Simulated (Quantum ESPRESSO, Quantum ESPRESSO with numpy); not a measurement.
# MgO (Periclase): strain of the first free axis against imposed strain, fitted and tested on a withheld row

The database entry behind the starting cell differs from later determinations by our own check (about 0.1 % long), so it need not match the best structure at ambient conditions.

System: MgO (Periclase), 1 Mg and 1 O in the cell. From the study “MgO (Periclase) under biaxial strain, [111] free”.

Method: DFT PBE, scalar-relativistic, plane waves, PseudoDojo norm-conserving pseudopotentials, table sr-pbe-0.4.1-standard (Quantum ESPRESSO 7.5). Settings shared by all rows: cutoff 84 Ry, 8×8×8 k-mesh. Under compression the gap changes by +122 meV for each per cent of compression (line through 5 points, worst residual 1 meV). Under tension the gap changes by -218 meV for each per cent of tension (line through 5 points, worst residual 1 meV). The strain splits the valence top: the next level lies 102 meV below it at -1 % and 93 meV below it at +1 %. Without spin–orbit coupling, spacings that are not well above its splitting, and the hole masses, are not those of the real crystal. Semilocal functionals usually give gaps that are too small, and light masses that are too light along with them.

In-plane strain imposed, axis [111] free.

The table, with one value held back:

```csv
imposed strain,strain of the first free axis
-0.02,0.00669
-0.015,0.00506
-0.01,?
-0.005,0.00176
0,0.00017
0.005,-0.00146
0.01,-0.00309
0.015,-0.00473
0.02,-0.00638
```

Q: Choose a law, fit it, and give the withheld strain of the first free axis (imposed strain = -0.01).

**Law.** Within linear elasticity a free axis answers in proportion to the imposed strain x; a constant takes up the residual stress of the start and a quadratic term the anharmonic part. In symbols, η = c0 + c1 x + c2 x².

**Fit.** Least squares on 8 rows gives c0 = 1.6181e-4, c1 = -0.326329 and c2 = -0.0079812.

| imposed strain | computed | fit | computed − fit |
| --- | --- | --- | --- |
| -0.02 | 0.00669 | 0.006685 | 0.000005 |
| -0.015 | 0.00506 | 0.005055 | 0.000005 |
| -0.005 | 0.00176 | 0.001793 | -0.000033 |
| 0 | 0.00017 | 0.000162 | 0.000008 |
| 0.005 | -0.00146 | -0.001470 | 0.000010 |
| 0.01 | -0.00309 | -0.003102 | 0.000012 |
| 0.015 | -0.00473 | -0.004735 | 0.000005 |
| 0.02 | -0.00638 | -0.006368 | -0.000012 |

The ratio is c1 = -0.326.

**Prediction.** At imposed strain = -0.01 the law predicts 0.003424. The computed value is 0.00344, 0.000016 above the prediction (0.5 % of it). The row lies between fitted rows, so this is an interpolation. The miss is about equal to the rms residual of the fit, 0.000014.

Wall times in the study that this comes from, which may hold more runs than are used here (Quantum ESPRESSO's pw.x, PBE, MgO, 2 atoms, cutoff 84 Ry), all on 4 MPI ranks of Intel Xeon Platinum 8488C (Sapphire Rapids), shared host:

| run | k-mesh | dense mesh | runs | wall time |
| --- | --- | --- | --- | --- |
| SCF | 8×8×8 | – | 21 | 2.8 to 5 s each |
| cell relaxation | 8×8×8 | – | 1 | 9.3 s |
| states at fixed density | 10×10×10 | 10×10×10 | 1 | 5.5 s |
| bands at fixed density | – | – | 18 | 3.2 to 5.3 s each |
| states at fixed density | 12×12×12 | 12×12×12 | 8 | 7.5 to 7.8 s each |

Each time is that of one step. Some steps read the files of earlier runs, which need not all be listed here.

[Launcher and loader lines and one remark on files are left out of these logs.]

[Logs are printed without paths, hosts, clocks, repeated set-up lines and the standing remarks that a program may print on its own settings, such as how far it seeks lower states.]

[Hosts, paths, dates, database ids (printed as entryN), source tags and the programs' standing remarks are cut or masked in the printed files.]
